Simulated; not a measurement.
# Cs2AgF4: spectral function in the small cell's zone, part 3 of 3

How much of the parent's band structure survives the superstructure in Cs2AgF4? Spin–orbit coupling is left out of the bands unless a step names it.

DFT, LDA, plane-wave PAW, default files, scalar-relativistic.

So far. Step 2 (Unfolding onto the small cell): At this lattice the functional leaves a pressure of -3.5 GPa, which narrows the bands against the functional's own equilibrium. At the Fermi level the DOS is 11.24 states/eV a cell, and on the broadened curves Ag 4d holds 51 % of the total there. Step 3 (The averaged parent cell): At this lattice the functional leaves a pressure of -4.2 GPa, which narrows the bands against the functional's own equilibrium.

## 4. Other settings

This step: DFT, LDA, plane-wave PAW, default files, scalar-relativistic; changed: kpoints.mp_grid.grid = [5, 5, 5], magnetization = {"spin_polarized": true}.

System of this step: Cs2AgF4. It takes space group Cmce (No. 64, orthorhombic). The conventional cell has a = 14.291 Å, b = 6.435 Å, c = 6.434 Å, α = 90.00°, β = 90.00°, γ = 90.00°. Nearest to Cs lie 9 F at 2.96 to 3.22 Å. Nearest to Ag lie 6 F at 2.11 to 2.44 Å. Nearest to F lie 2 Ag at 2.11 to 2.44 Å and 4 Cs at 3.06 to 3.07 Å. Nearest to F lie 1 Ag at 2.13 Å and 5 Cs at 2.96 to 3.22 Å. Farther neighbours and most contacts between anions are not listed.

Some settings are changed to see whether the read-outs move.

input.yaml reads:

```yaml
crystal:
  lattice:
    - [7.1452857828, -3.2173932966, 0.0]
    - [7.1452857828, 3.2173932966, 0.0]
    - [0.0, 0.0, 6.43448755]
  atoms:
    - { symbol: Cs, position: [0.35663692, 0.35663692, 0.0], spin: 0.2 }
    - { symbol: Cs, position: [0.14336308, 0.14336308, 0.5], spin: 0.2 }
    - { symbol: Cs, position: [0.64336308, 0.64336308, 0.0], spin: 0.2 }
    - { symbol: Cs, position: [0.85663692, 0.85663692, 0.5], spin: 0.2 }
    - { symbol: Ag, position: [0.0, 0.0, 0.0], spin: 0.2 }
    - { symbol: Ag, position: [0.5, 0.5, 0.5], spin: 0.2 }
    - { symbol: F, position: [0.26745477, 0.73254523, 0.73072047], spin: 0.2 }
    - { symbol: F, position: [0.76745477, 0.23254523, 0.76927953], spin: 0.2 }
    - { symbol: F, position: [0.23254523, 0.76745477, 0.23072047], spin: 0.2 }
    - { symbol: F, position: [0.73254523, 0.26745477, 0.26927953], spin: 0.2 }
    - { symbol: F, position: [0.14936085, 0.14936085, 0.0], spin: 0.2 }
    - { symbol: F, position: [0.35063915, 0.35063915, 0.5], spin: 0.2 }
    - { symbol: F, position: [0.85063915, 0.85063915, 0.0], spin: 0.2 }
    - { symbol: F, position: [0.64936085, 0.64936085, 0.5], spin: 0.2 }
kpoints:
  mp_grid: { grid: [5, 5, 5] }
scf:
  occupations: { method: fermi_dirac, width: 0.02 }
  n_extra_bands: 16
hamiltonian:
  xc: lda
  pseudopotentials: { kind: paw }
output:
  forces: true
  stress: true
  eigenstates:
    kpoints:
      - [0.0, 0.0, 0.0]
      - [2.0e-06, -2.0e-06, -0.16666267]
      - [4.0e-06, -4.0e-06, -0.33332533]
      - [6.0e-06, -6.0e-06, -0.499988]
      - [8.0e-06, -8.0e-06, 0.33334933]
      - [1.0e-05, -1.0e-05, 0.16668667]
      # [... 14 more points ...]
      - [-0.33149975, 0.33149975, -0.3369705]
      - [-0.275333, 0.275333, -0.449294]
    e_range: [-12.0, 8.0]
    unfold: { supercell_matrix: [[0, 1, 0], [1, 0, 0], [-1, -1, -2]] }
magnetization:
  spin_polarized: true
```

Launch:

```bash
dft run input.yaml --threads 4 --pin off --max-ram 10240MiB --backend cpu --events-out ev --progress --plain --runs-dir out
```

The job ended after 64 s (4 threads of Arm Neoverse V1, shared host; peak memory 1.4 GiB; 4.2 min of CPU time).

This step gave:

- free energy: -43292.9265 eV
- energy at zero smearing: -43292.9255 eV
- smearing term TS: 0.001959 eV
- Fermi energy: 5.017 eV
- gap by band count: 0.07389 eV
- magnetization: 1.971 μB
- absolute magnetization: 2.084 μB
- pressure: -3.401 GPa

A(k,E), total, spin up over k along the path and E. Zero: Fermi level.

Ten even steps from '0' (0.03 eV⁻¹) to '9' (6.31 eV⁻¹), each cell a mean:
```
44543211123433544344432
44312221112111244222121
11223334443333221201233
00010000000001000133210
01100000000000110110000
10000000000000001000000
00000000000000000000000
00000000000000000000000
00000111111110000000001
00112111111001100000110
33444444444544333333334
88766777766677788777877
87654444445556678998766
55545555555566555444555
22332222222222222222222
22333333333333322222233
77667767777777777777777
00111222211000000000000
00000000000000000000000
00000000000000000000000
00000000000000000000000
00000000000000000000000
```
Columns: k along the path (Å⁻¹) from 0 to 3.67 (not evenly spaced); rows upwards: E (eV) from -11.7 to 7.52.

Peaks of A(k,E) at the labelled points: for each region the eleven nearest the zero at most, each over 6 % of that point's highest, and the highest may be left out; weight and spread sum the levels within three half widths or 0.3 eV, so near peaks share levels. Peaks of the spectral function, the first 40 of 66 rows:

```
point  weight on  E (eV)  A (1/eV)  weight near the peak  rms spread of levels (eV)
    Γ      total   -5.04     3.274                 1.986                       0.18
    Γ      total   -4.68     3.903                 3.541                      0.309
    Γ      total   -4.02     9.925                 7.702                      0.225
    Γ      total    -3.5     10.48                 8.983                      0.236
    Γ      total   -3.08     12.86                 13.39                      0.292
    Γ      total    -2.7     15.33                 13.21                      0.257
    Γ      total      -2     7.883                 5.871                      0.217
    Γ      total   -1.46     3.774                 3.975                      0.324
    Γ      total   -1.04     2.751                 1.816                      0.205
    Γ      total    3.08     4.054                 1.927                      0.029
    Γ      total    5.14     4.534                  2.01                      0.078
    X      total    -5.2     3.572                 2.829                      0.276
    X      total   -4.88     3.536                 2.014                      0.161
    X      total   -4.08     10.49                 6.412                      0.146
    X      total   -3.58     6.456                 4.644                      0.253
    X      total   -2.64     15.57                 9.592                       0.16
    X      total    -1.7     9.317                 6.014                      0.118
    X      total   -0.32     2.848                 1.729                      0.159
    X      total       0     2.896                 2.681                      0.242
    X      total    0.24     3.124                 2.462                       0.21
    X      total     0.5       2.4                 1.689                       0.14
    X      total    4.96     4.769                  2.05                      0.031
    P      total   -5.02     3.569                 2.052                      0.162
    P      total    -4.7     4.018                  3.45                      0.299
    P      total   -4.18     9.909                 5.861                      0.112
    P      total   -3.54     6.508                 3.674                      0.154
    P      total   -2.64     15.88                 9.651                      0.162
    P      total   -1.72     9.412                 6.009                      0.115
    P      total   -1.58     9.286                 6.009                      0.115
    P      total   -0.32     2.848                 1.736                      0.159
    P      total       0     2.908                 2.689                      0.243
    P      total    0.24     3.132                 2.479                       0.21
    P      total     0.5     2.428                 1.699                      0.139
    N      total   -5.94     3.685                     2                      0.181
    N      total   -5.58      3.45                     2                      0.181
    N      total   -5.08     3.732                     2                      0.157
    N      total    -4.4     6.994                     7                      0.287
    N      total    -3.9     10.56                     7                      0.155
    N      total   -2.92      12.2                    10                      0.203
    N      total    -1.9     11.13                     8                      0.145
```

Levels are drawn here with a half width of 0.15 eV, so heights of A(k,E) don't compare between steps with other widths.

## 5. What came out

| Item | Value |
| --- | --- |
| least gap of the main run, on its meshes and path | under 0.05 eV or none |
| weight of the stored levels near the edges (6 eV each way at most) held by levels of under half a state | 12 %, in 8.5 levels a point |
| strongest listed peak within 13 eV of the zero, at 1486.7 eV | 1.8 eV binding, mostly Ag 4d |
| strongest listed peak within 13 eV of the zero, at 21.2 eV | 6.8 eV binding, mostly Cs 5p |
| Ag 4d centre of the filled part | -3.05 eV (9.4 states an atom) |

In words: In Cs2AgF4, 61 % of the unfolded weight of the stored levels near the edges (6 eV each way at most) lies in levels of weight 0.8 or more, which follow one band of the small cell, and 12 % in levels under 0.5 (counting the strongest levels, 40 or so a point); close or degenerate levels can share a band's weight without a visible splitting, and the cell has no clear gap on its mesh. At 21.2 eV the valence spectrum has its highest listed peaks within 10.8 eV at 1.8 eV (F 2p), 2.8 eV (F 2p) and 6.8 eV (Cs 5p). At 1486.7 eV the valence spectrum has its highest listed peaks within 13 eV at 1.8 eV (Ag 4d), 3.9 eV (Ag 4d) and 6.8 eV (Cs 5p). The shell named is the one with most of the intensity, cross sections included, not always the one with most states there. In the main run, from 1486.7 eV towards hard X-rays the Cs 5s share grows by 14 points, as its cross section falls more slowly with photon energy than those of the shells it gains on. The run has no spin polarisation and ends without a clear gap; magnetic or distorted states weren't searched for. The structure comes from a computed Materials Project entry, not from a measurement. The step 'wide' ends with a net moment of 1.97 μB a cell where the main run has none. Spin–orbit coupling is left out, which matters for the heavy atoms here. The small cell is a construct: the lattice that results if the sites told apart by the superstructure are taken as alike. No such crystal need exist. Point labels of the unfolded spectra are those of the small cell's ideal zone; band tables of other cells use their own zones, and a strained cell shifts the points a little. In an ordered cell, fractional weights come from the new period, which folds the small cell's bands onto each other and mixes them.

[Logs are printed without paths, hosts, clocks, repeated set-up lines and the standing remarks that a program may print on its own settings, such as how far it seeks lower states.]

[Hosts, paths, dates, database ids (printed as entryN), source tags and the programs' standing remarks are cut or masked in the printed files.]

[Maps of the electrostatic potential energy from the program leave out the sawtooth potential of an applied field or a dipole correction, so their vacuum need not be flat; work functions include it.]
